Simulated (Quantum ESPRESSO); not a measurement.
# GaSb (F-43m): what a setting does to the phonons

Wanted: convergence of the phonon frequencies of GaSb (F-43m).

Method: DFT LDA, scalar-relativistic, plane waves, GBRV ultrasoft pseudopotentials, in Quantum ESPRESSO 7.5.

The database entry behind the starting cell differs from later determinations by our own check (about 0.4 % long), so it need not match the best structure at ambient conditions.

### 1. The starting structure

The structure is cubic, space group F-43m (No. 216). Conventional cell: a = 6.118 Å, b = 6.118 Å, c = 6.118 Å, α = 90.00°, β = 90.00°, γ = 90.00°. Nearest to Ga lie 4 Sb at 2.65 Å. Sb has 4 Ga at 2.65 Å nearest. Farther neighbours are not listed.

Coordinates:

```cif
data_structure
_symmetry_space_group_name_H-M 'P 1'
_symmetry_Int_Tables_number 1
_cell_length_a 4.3261
_cell_length_b 4.3261
_cell_length_c 4.3261
_cell_angle_alpha 60.000
_cell_angle_beta 60.000
_cell_angle_gamma 60.000
_cell_volume 57.25
loop_
_atom_site_label
_atom_site_type_symbol
_atom_site_fract_x
_atom_site_fract_y
_atom_site_fract_z
_atom_site_occupancy
Ga1 Ga 0.00000 0.00000 0.00000 1
Sb2 Sb 0.25000 0.25000 0.25000 1
```

### 2. A first look

A cheap run with smearing and empty bands tells whether the crystal has a gap, which decides between fixed occupations and smearing later on.

Input file probe.in:

```
 &control
    calculation='scf',
    prefix='x',
    outdir='./tmp',
    pseudo_dir='./pseudo',
    tprnfor=.true.,
    tstress=.true.,
    verbosity='high',
 /
 &system
    ibrav=2,
    celldm(1)=11.56134443,
    nat=2,
    ntyp=2,
    ecutwfc=50.0,
    ecutrho=400.0,
    occupations='smearing',
    smearing='gaussian',
    degauss=0.01,
 /
 &electrons
    conv_thr=1.0d-07,
    mixing_beta=0.7,
    electron_maxstep=100,
 /
ATOMIC_SPECIES
 Ga     69.7230  Ga.upf
 Sb    121.7600  Sb.upf
ATOMIC_POSITIONS crystal
 Ga     0.000000000   0.000000000   0.000000000
 Sb     0.250000000   0.250000000   0.250000000
K_POINTS automatic
 6 6 6 0 0 0
```

On the command line:

```bash
OMP_NUM_THREADS=1 mpirun -n 8 pw.x -nk 8 -in probe.in > probe.out
```

Log:

```text
[banners, grids, parts of the stress and lines that vanish by symmetry left out]
Program PWSCF v.7.5
     bravais-lattice index     =            2
     lattice parameter (alat)  =      11.5613  a.u.
[...]
kinetic-energy cutoff     =      50.0000  Ry
     charge density cutoff     =     400.0000  Ry
     scf convergence threshold =      1.0E-07
[...]
Exchange-correlation=  SLA  PZ   NOGX NOGC
                           (   1   1   0   0   0   0   0)
[...]
24 Sym. Ops. (no inversion) found
[...]
(     0          1          0      )
                  (     0          0          1      )
[...]
(  0.0000000  1.0000000  0.0000000 )
                  (  0.0000000  0.0000000  1.0000000 )
[...]
(     1          0         -1      )
                  (     0          0         -1      )
[...]
(  0.0000000  1.0000000  0.0000000 )
[...]
(    -1          0          1      )
                  (    -1          0          0      )
[...]
(  0.0000000  0.0000000  1.0000000 )
                  (  0.0000000 -1.0000000  0.0000000 )
[...]
number of k points=    16  Gaussian smearing, width (Ry)=  0.0100
[...]
End of self-consistent calculation
[...]
the Fermi energy is     7.9785 ev
!    total energy              =    -599.55971298 Ry
[...]
convergence has been achieved in  10 iterations
[...]
atom    1 type  1   force =     0.00000000    0.00000000   -0.00000000
     atom    2 type  2   force =     0.00000000   -0.00000000    0.00000000
[...]
Total force =     0.000000     Total SCF correction =     0.000000
[...]
total   stress  (Ry/bohr**3)                   (kbar)     P=      -17.25
[...]
XML data file, charge density, pseudopotentials, collected wavefunctions

   JOB DONE.
```

Run time: 4.2 s. Hardware: 8 MPI ranks of Arm Neoverse V1, shared host; 33 s of CPU time.

This step gave:

```yaml
volume_per_atom: 28.62 Å³
pressure: -1.725 GPa
gap_on_the_k_mesh: 0 eV
```

No gap opens on this mesh, so smearing is kept; the start stands at -1.7 GPa.

### 3. Relaxing the cell and atoms

The relaxation runs at a cutoff a fifth above that of the response, since stress converges more slowly with the basis than frequencies do. Forces and stress are brought to rest with tight thresholds.

Input file relax.in:

```
 &control
    calculation='vc-relax',
    prefix='x',
    outdir='./tmp',
    pseudo_dir='./pseudo',
    tprnfor=.true.,
    tstress=.true.,
    forc_conv_thr=2.0d-05,
    etot_conv_thr=1.0d-07,
    nstep=40,
 /
 &system
    ibrav=2,
    celldm(1)=11.56134443,
    nat=2,
    ntyp=2,
    ecutwfc=60,
    ecutrho=480.0,
    occupations='smearing',
    smearing='mv',
    degauss=0.02,
 /
 &electrons
    conv_thr=1.0d-11,
    mixing_beta=0.7,
    electron_maxstep=100,
 /
 &ions
 /
 &cell
    press_conv_thr=0.2,
 /
ATOMIC_SPECIES
 Ga     69.7230  Ga.upf
 Sb    121.7600  Sb.upf
ATOMIC_POSITIONS crystal
 Ga     0.000000000   0.000000000   0.000000000
 Sb     0.250000000   0.250000000   0.250000000
K_POINTS automatic
 10 10 10 0 0 0
```

On the command line:

```bash
OMP_NUM_THREADS=1 mpirun -n 8 pw.x -nk 8 -in relax.in > relax.out
```

Log:

```text
[banners, grids, parts of the stress and lines that vanish by symmetry left out]
[banner, memory and clock lines left out]
Program PWSCF v.7.5

[...]
kinetic-energy cutoff     =      60.0000  Ry
     charge density cutoff     =     480.0000  Ry
     scf convergence threshold =      1.0E-11
[...]
energy convergence thresh.=      1.0E-07
     force convergence thresh. =      2.0E-05
     press convergence thresh. =      2.0E-01
     Exchange-correlation=  SLA  PZ   NOGX NOGC
                           (   1   1   0   0   0   0   0)
[...]
24 Sym. Ops. (no inversion) found
[...]
number of k points=    47  Marzari-Vanderbilt smearing, width (Ry)=  0.0200
[...]
End of self-consistent calculation
[...]
the Fermi energy is     7.9575 ev
!    total energy              =    -599.56236989 Ry
[...]
convergence has been achieved in  14 iterations
[...]
atom    1 type  1   force =     0.00000000    0.00000000    0.00000000
     atom    2 type  2   force =    -0.00000000   -0.00000000   -0.00000000
     Total force =     0.000000     Total SCF correction =     0.000000
[...]
total   stress  (Ry/bohr**3)                   (kbar)     P=      -17.71
[...]
number of bfgs steps    =   0
[...]
CELL_PARAMETERS (alat= 11.56134443)
[...]
ATOMIC_POSITIONS (crystal)
Ga              -0.0000000000        0.0000000000       -0.0000000000
Sb               0.2500000000        0.2500000000        0.2500000000
[...]
New effective cutoffs (rho, wfc):  482.56   60.36
[...]
End of self-consistent calculation
[...]
the Fermi energy is     8.0845 ev
!    total energy              =    -599.56273187 Ry
[...]
convergence has been achieved in   6 iterations
[...]
atom    1 type  1   force =     0.00000000   -0.00000000    0.00000000
     atom    2 type  2   force =    -0.00000000   -0.00000000    0.00000000
     Total force =     0.000000     Total SCF correction =     0.000000
[...]
total   stress  (Ry/bohr**3)                   (kbar)     P=      -13.44
[...]
number of bfgs steps    =   1
[...]
CELL_PARAMETERS (alat= 11.56134443)
[...]
ATOMIC_POSITIONS (crystal)
Ga               0.0000000000        0.0000000000       -0.0000000000
Sb               0.2500000000        0.2500000000        0.2500000000
[...]
New effective cutoffs (rho, wfc):  486.96   60.91
[...]
End of self-consistent calculation
[...]
the Fermi energy is     8.2790 ev
!    total energy              =    -599.56308283 Ry
[...]
convergence has been achieved in   7 iterations
[...]
atom    1 type  1   force =     0.00000000    0.00000000    0.00000000
     atom    2 type  2   force =     0.00000000   -0.00000000    0.00000000
     Total force =     0.000000     Total SCF correction =     0.000000
[...]
total   stress  (Ry/bohr**3)                   (kbar)     P=       -6.66
[...]
number of bfgs steps    =   2
[...]
CELL_PARAMETERS (alat= 11.56134443)
[...]
ATOMIC_POSITIONS (crystal)
[...]
New effective cutoffs (rho, wfc):  491.26   61.44
[...]
End of self-consistent calculation
[...]
the Fermi energy is     8.4701 ev
!    total energy              =    -599.56318462 Ry
[...]
convergence has been achieved in   7 iterations
[...]
atom    1 type  1   force =    -0.00000000    0.00000000   -0.00000000
     atom    2 type  2   force =     0.00000000    0.00000000    0.00000000
     Total force =     0.000000     Total SCF correction =     0.000000
[...]
total   stress  (Ry/bohr**3)                   (kbar)     P=        0.37
[...]
number of bfgs steps    =   3
[...]
CELL_PARAMETERS (alat= 11.56134443)
[...]
ATOMIC_POSITIONS (crystal)
[...]
New effective cutoffs (rho, wfc):  491.04   61.42
[...]
End of self-consistent calculation
[...]
the Fermi energy is     8.4601 ev
!    total energy              =    -599.56318494 Ry
[...]
convergence has been achieved in   6 iterations
[...]
atom    1 type  1   force =     0.00000000    0.00000000    0.00000000
     atom    2 type  2   force =     0.00000000    0.00000000    0.00000000
     Total force =     0.000000     Total SCF correction =     0.000000
[...]
total   stress  (Ry/bohr**3)                   (kbar)     P=       -0.01
[...]
number of bfgs steps    =   4
[...]
small trust_radius: resetting bfgs history
[...]
CELL_PARAMETERS (alat= 11.56134443)
[...]
ATOMIC_POSITIONS (crystal)
[...]
New effective cutoffs (rho, wfc):  491.04   61.42
[...]
End of self-consistent calculation
[...]
the Fermi energy is     8.4601 ev
!    total energy              =    -599.56318494 Ry
[...]
convergence has been achieved in   2 iterations
[...]
atom    1 type  1   force =    -0.00000000   -0.00000000    0.00000000
     atom    2 type  2   force =     0.00000000    0.00000000   -0.00000000
     Total force =     0.000000     Total SCF correction =     0.000000
[...]
total   stress  (Ry/bohr**3)                   (kbar)     P=       -0.00
[...]
bfgs converged in   6 scf cycles and   5 bfgs steps
[...]
End of BFGS Geometry Optimization
     Final enthalpy           =    -599.5631849406 Ry
     File ./tmp/x.bfgs deleted, as requested
[...]
CELL_PARAMETERS (alat= 11.56134443)
[...]
ATOMIC_POSITIONS (crystal)
Ga               0.0000000000        0.0000000000       -0.0000000000
Sb               0.2500000000        0.2500000000        0.2500000000
[...]
Final scf calculation at the relaxed structure.
[...]
kinetic-energy cutoff     =      60.0000  Ry
     charge density cutoff     =     480.0000  Ry
     scf convergence threshold =      1.0E-13
[...]
press convergence thresh. =      2.0E-01
     Exchange-correlation=  SLA  PZ   NOGX NOGC
                           (   1   1   0   0   0   0   0)
[...]
24 Sym. Ops. (no inversion) found
[...]
number of k points=    47  Marzari-Vanderbilt smearing, width (Ry)=  0.0200
[...]
End of self-consistent calculation
[...]
the Fermi energy is     8.4601 ev
!    total energy              =    -599.56309128 Ry
[...]
convergence has been achieved in  17 iterations
[...]
atom    1 type  1   force =     0.00000000    0.00000000   -0.00000000
     atom    2 type  2   force =    -0.00000000   -0.00000000    0.00000000
     Total force =     0.000000     Total SCF correction =     0.000000
[...]
total   stress  (Ry/bohr**3)                   (kbar)     P=        0.32
[...]
XML data file, charge density, pseudopotentials, collected wavefunctions
```

Run time: 64 s. Hardware: 8 MPI ranks; 8.5 min of CPU time.

Relaxation path:

```csv
step,energy less that of the first step (eV),largest force (eV/Å),pressure (GPa),volume (Å³)
1,0.0000,0.0000,-1.77,57.25
2,-0.0049,0.0000,-1.34,56.73
3,-0.0097,0.0000,-0.67,55.97
4,-0.0111,0.0000,0.04,55.23
5,-0.0111,0.0000,0.00,55.27
6,-0.0111,0.0000,0.00,55.27
7,-0.0098,0.0000,0.03,55.27
```

```csv
"conventional cell, symmetrised",before,after,change
a (Å),6.118,6.047,-1.2 %
b (Å),6.118,6.047,-1.2 %
c (Å),6.118,6.047,-1.2 %
volume (Å³/atom),28.62,27.63,-3.5 %
```

Final coordinates:

```
Ga Sb
1.0
    -3.02333    0.00000    3.02333
     0.00000    3.02333    3.02333
    -3.02333    3.02333    0.00000
Ga Sb
1 1
Direct
  0.00000 0.00000 0.00000
  0.25000 0.25000 0.25000
```

The last row of the table of steps is pw.x's closing run on a basis chosen anew for the final cell, so its energy can jump.

This step gave:

| Quantity | Value |
| --- | --- |
| volume per atom | 27.63 Å³ |
| pressure | 0.032 GPa |
| gap on the k-mesh | 0.07560 eV |

The volume changes by -3.5 % from the cell with which this run began.

### 4. Ground state

Perturbation theory inherits every error of the wavefunctions, so the threshold is set near the limit of the arithmetic. Smearing stays on, as the first look found no gap above 0.3 eV.

Input file scf.in:

```
 &control
    calculation='scf',
    prefix='x',
    outdir='./tmp',
    pseudo_dir='./pseudo',
    tprnfor=.true.,
    tstress=.true.,
 /
 &system
    ibrav=2,
    celldm(1)=11.42653187,
    nat=2,
    ntyp=2,
    ecutwfc=50.0,
    ecutrho=400.0,
    occupations='smearing',
    smearing='mv',
    degauss=0.02,
 /
 &electrons
    conv_thr=1.0d-12,
    mixing_beta=0.7,
    electron_maxstep=100,
 /
ATOMIC_SPECIES
 Ga     69.7230  Ga.upf
 Sb    121.7600  Sb.upf
ATOMIC_POSITIONS crystal
 Ga     0.000000000   0.000000000   0.000000000
 Sb     0.250000000   0.250000000   0.250000000
K_POINTS automatic
 10 10 10 0 0 0
```

On the command line:

```bash
OMP_NUM_THREADS=1 mpirun -n 8 pw.x -nk 8 -in scf.in > scf.out
```

Log:

```text
[banners, grids, parts of the stress and lines that vanish by symmetry left out]
[banner, memory and clock lines left out]
Program PWSCF v.7.5

[...]
kinetic-energy cutoff     =      50.0000  Ry
     charge density cutoff     =     400.0000  Ry
     scf convergence threshold =      1.0E-12
[...]
Exchange-correlation=  SLA  PZ   NOGX NOGC
                           (   1   1   0   0   0   0   0)
[...]
24 Sym. Ops. (no inversion) found
[...]
number of k points=    47  Marzari-Vanderbilt smearing, width (Ry)=  0.0200
[...]
End of self-consistent calculation
[...]
the Fermi energy is     8.4601 ev
!    total energy              =    -599.56260704 Ry
[...]
convergence has been achieved in  16 iterations
[...]
atom    1 type  1   force =    -0.00000000   -0.00000000   -0.00000000
     atom    2 type  2   force =    -0.00000000    0.00000000    0.00000000
     Total force =     0.000000     Total SCF correction =     0.000000
[...]
total   stress  (Ry/bohr**3)                   (kbar)     P=       -0.72
[...]
XML data file, charge density, pseudopotentials, collected wavefunctions
```

Run time: 12 s. Hardware: 8 MPI ranks; 97 s of CPU time.

This step gave:

| Property | Result |
| --- | --- |
| pressure | -0.072 GPa |

The cell stands at -0.072 GPa, close enough for phonons.

[end of part 1 of 3]

[Host names and launcher messages were left out of these logs when they were recorded.]

[Logs are printed without paths, hosts, clocks, repeated set-up lines and the standing remarks that a program may print on its own settings, such as how far it seeks lower states.]

[Hosts, paths, dates, database ids (printed as entryN), source tags and the programs' standing remarks are cut or masked in the printed files.]
